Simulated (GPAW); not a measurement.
BaS (Fm-3m), treated twice.

```xyz
2
Lattice="0.0000 3.1938 3.1937 3.1937 0.0000 3.1937 3.1937 3.1938 0.0000" Properties=species:S:1:pos:R:3 pbc="T T T"
Ba    0.0000    0.0000    0.0000
S     3.1937    3.1937    3.1937
```

The cell and positions come from the Crystallography Open Database and are kept as given unless a step says otherwise. Spin-orbit coupling is left out unless a run names it.

The first (GPAW, G0W0 on PBE, PAW, 4×4×4 mesh, 271 bands, screening to 150 eV, Godby-Needs plasmon pole) moved the gap on the mesh from 2.13 eV to 3.45 eV.

Question: What gap does the second give (GPAW, G0W0 on PBE, PAW, 4×4×4 mesh, 271 bands, screening to 150 eV, multipole)?

3.45 eV, that is +0.001 eV from the first. These two treatments agree here; that need not hold for other pole counts or grids.

These stock PAW sets were not made for GW.

In the G0W0 run levels were corrected at 2 k points alone, so a gap called «on the mesh» is the least over those, and an edge elsewhere would be missed.

Measured cost of this study's runs, whether or not they are used above (GPAW, PBE, BaS, 2 atoms, k-mesh 4×4×4, cutoff 450 eV), all on 4 MPI ranks of Intel Xeon Platinum 8375C at 2.90GHz (Ice Lake), shared host:

| run | bands | screening cutoff | frequencies | wall time |
| --- | --- | --- | --- | --- |
| states at fixed density | 281 | – | – | 9.6 s |
| G0W0 | 271 | 150 eV | plasmon pole | 2.2 min |
| G0W0 | 271 | 150 eV | – | 5.4 min |

Each time is that of one step. Some steps read the files of earlier runs, which need not all be listed here.

[Paths, hosts, dates, memory and timing lines, banners, echoed tables and standing remarks are left out of the program output.]

[Logs are printed without paths, hosts, clocks, repeated set-up lines and the standing remarks that a program may print on its own settings, such as how far it seeks lower states.]

[Runs of the session that timed out or met a known fault of the program may be left out.]

[Hosts, paths, dates, database ids (printed as entryN), source tags and the programs' standing remarks are cut or masked in the printed files.]
